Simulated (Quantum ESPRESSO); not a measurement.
# Monolayer T-PtSe2, strain +5 %: surface electronic structure, part 5 of 5

Aim: the bands that angle-resolved photoemission would see on monolayer T-PtSe2, strain +5 %, and the vacuum level. Spin–orbit coupling is left out of the bands unless a step names it.

Quantum ESPRESSO 7.5; DFT, PBEsol, plane waves, ultrasoft GBRV pseudopotentials, scalar-relativistic.

So far, gap on the k-mesh (eV): step 3 (relaxing the atoms) 1.28; step 4 (self-consistent run) 0.955.

The database entry behind the starting cell has ideal inner coordinates that were not refined, so it need not match the best structure at ambient conditions.

## Step 6: Bands by layer (continued)

A(k,E), middle over k along the path and E. Zero: valence-band maximum.

Ten even steps from '0' (0.01 eV⁻¹) to '9' (2.02 eV⁻¹), each cell a mean:
```
000000000001110001111000111000
000000000001110000000111000000
000000000000000000000000000000
000000000000000000000000000000
000000000013432100001111100000
111110012221012111111122233211
333334322100000110012211112333
000000110000000012210000000000
000000010000000001000000000000
000111113332113332110000000000
122101243223332234311100001111
653234310011111001352111234456
123431001110000111114543321111
334444431011111012334589976533
322221113577777643334444443223
776544554211111233343334445777
111111111100000011111232233211
444555543333333333455333332444
222345567766666776642100001122
221100001123332110012211112222
000000000000000000000011110000
000000000000000000000000000000
```
Columns: k along the path (Å⁻¹) from 0 to 2.53; rows upwards: E (eV) from -7.23 to 5.07.

Peaks of A(k,E) at the labelled points: for each region the eleven nearest the zero at most, each over 6 % of that point's highest, and the highest may be left out; weight and spread sum the levels within three half widths or 0.3 eV, so near peaks share levels. Peaks of the spectral function, the first 40 of 71 rows:

```
point  weight on  E (eV)  A (1/eV)  weight near the peak  rms spread of levels (eV)
    K      total   -5.65     2.347                     1                          0
    K      total   -4.95     4.393                     2                          0
    K      total   -3.55     4.412                     2                          0
    K      total   -2.71     2.439                     1                          0
    K      total   -2.07     2.452                     1                          0
    K      total   -1.31      4.39                     2                          0
    K      total    1.57     4.271                     2                          0
    K        top   -5.65     0.101                 0.042                          0
    K        top   -4.95     0.211                 0.095                          0
    K        top   -3.55     0.379                 0.175                          0
    K        top   -2.71      0.07                 0.019                          0
    K        top   -2.07     0.262                 0.112                          0
    K        top   -1.31     0.455                 0.208                          0
    K        top    1.57     0.575                  0.27                          0
    K     middle   -5.65     0.903                 0.382                          0
    K     middle   -4.95     1.685                 0.761                          0
    K     middle   -3.55     2.825                 1.299                          0
    K     middle   -2.71     1.219                 0.513                          0
    K     middle   -2.07     0.357                 0.084                          0
    K     middle   -1.31     2.331                  1.08                          0
    K     middle    1.57     1.499                 0.701                          0
    Γ      total   -5.53      4.36                     2                          0
    Γ      total   -4.83     2.339                     1                          0
    Γ      total   -2.99     4.318                     2                          0
    Γ      total   -1.15     2.606                     1                          0
    Γ      total   -0.59      5.96                     3                      0.049
    Γ      total    2.53     4.306                     2                          0
    Γ      total    4.09     2.299                     1                          0
    Γ      total    4.97     2.972                     3                       0.18
    Γ        top   -5.53     0.084                 0.032                          0
    Γ        top   -4.81     0.334                 0.156                          0
    Γ        top   -1.15     0.301                 0.113                          0
    Γ        top   -0.63      0.73                 0.374                      0.052
    Γ        top    2.53     0.386                 0.177                          0
    Γ        top    4.09     0.547                 0.245                          0
    Γ        top    4.95     0.526                 0.524                      0.203
    Γ     middle   -5.53     2.653                 1.226                          0
    Γ     middle   -4.83     1.058                 0.437                          0
    Γ     middle   -2.99     2.827                  1.32                          0
    Γ     middle   -1.15      0.64                 0.243                          0
```

States with weight above 0.08 nearest the zero at K of the zone, within the window kept, -6.2 to 5.1 eV (levels that the program groups as degenerate share a row):

```
E (eV)  weight, total  weight, top  weight, middle
 -5.66           1.00         0.04            0.38
 -4.96           2.00         0.10            0.76
 -3.55           2.00         0.17            1.30
 -2.71           1.00         0.02            0.51
 -2.06           1.00         0.11            0.08
 -1.31           2.00         0.21            1.08
  1.57           2.00         0.27            0.70
```

States with weight above 0.08 nearest the zero at Γ of the zone, within the window kept, -6.2 to 5.1 eV (levels that the program groups as degenerate share a row):

```
E (eV)  weight, total  weight, top  weight, middle
 -5.53           2.00         0.03            1.23
 -4.82           1.00         0.16            0.44
 -2.99           2.00         0.01            1.32
 -1.15           1.00         0.11            0.24
 -0.66           1.00         0.21            0.34
 -0.56           2.00         0.16            0.29
  2.54           2.00         0.18            0.70
  4.10           1.00         0.24            0.21
  4.94           1.00         0.20            0.16
```

States with weight above 0.08 nearest the zero at M of the zone, within the window kept, -6.2 to 5.1 eV (levels that the program groups as degenerate share a row):

```
E (eV)  weight, total  weight, top  weight, middle
 -3.84           1.00         0.08            0.51
 -3.78           1.00         0.13            0.23
 -2.69           1.00         0.00            0.83
 -2.62           1.00         0.01            0.68
 -2.58           1.00         0.06            0.26
 -2.06           1.00         0.08            0.47
 -1.21           1.00         0.21            0.22
  1.81           1.00         0.13            0.49
  2.46           1.00         0.10            0.26
  4.53           1.00         0.17            0.28
```

## Step 7: Outcome

```yaml
ionisation_potential: 5.55 eV
electron_affinity_kohn_sham: 4.63 eV
```

The valence top of monolayer T-PtSe2, strain +5 % lies 5.55 eV below the vacuum and the lowest empty level 4.63 eV. The gap on the path is indirect, from a point between K and Γ to a point between Γ and M. The strain counts from the parent's lattice, not from this functional's own. Where the k-mesh misses a band edge that the path finds, ionisation potential and affinity are moved to the path's edges (step: bands potential). Spin–orbit coupling is left out, which matters for the heavy atoms here. The affinity uses the Kohn–Sham gap, which is too small, so the true affinity is lower and the true ionisation potential usually higher.

Wall times in the study that this comes from, which may hold more runs than are used here (PtSe2, 3 atoms, cutoff 544.2 eV), on shared hosts:

| program | run | level | k-mesh | hardware | wall time |
| --- | --- | --- | --- | --- | --- |
| Quantum ESPRESSO's pw.x | SCF | PBEsol | 12×12×6 | 4 MPI ranks of Arm Neoverse V1 | 21 s |
| Quantum ESPRESSO's projwfc.x | projections | PBEsol | 12×12×6 | 4 MPI ranks of Arm Neoverse V1 | 1.6 s |
| Quantum ESPRESSO's pw.x | relaxation of atoms | PBEsol+D3(BJ) | 6×6×1 | 4 MPI ranks of Arm Neoverse V1 | 67 s |
| Quantum ESPRESSO's pw.x | SCF | PBEsol | 12×12×1 | 4 MPI ranks of Arm Neoverse V1 | 27 s |
| Quantum ESPRESSO's pp.x and average.x | post-processing | PBEsol | 12×12×1 | 1 thread of Arm Neoverse V1 | 2.1 s |
| Quantum ESPRESSO's pw.x | bands at fixed density | PBEsol | – | 4 MPI ranks of Arm Neoverse V1 | 53 s |

Each time is that of one step. Some steps read the files of earlier runs, which need not all be listed here.

[Logs are printed without paths, hosts, clocks, repeated set-up lines and the standing remarks that a program may print on its own settings, such as how far it seeks lower states.]

[Hosts, paths, dates, database ids (printed as entryN), source tags and the programs' standing remarks are cut or masked in the printed files.]

[Maps of the electrostatic potential energy from the unnamed code leave out the sawtooth potential of an applied field or a dipole correction, so their vacuum need not be flat; work functions include it.]
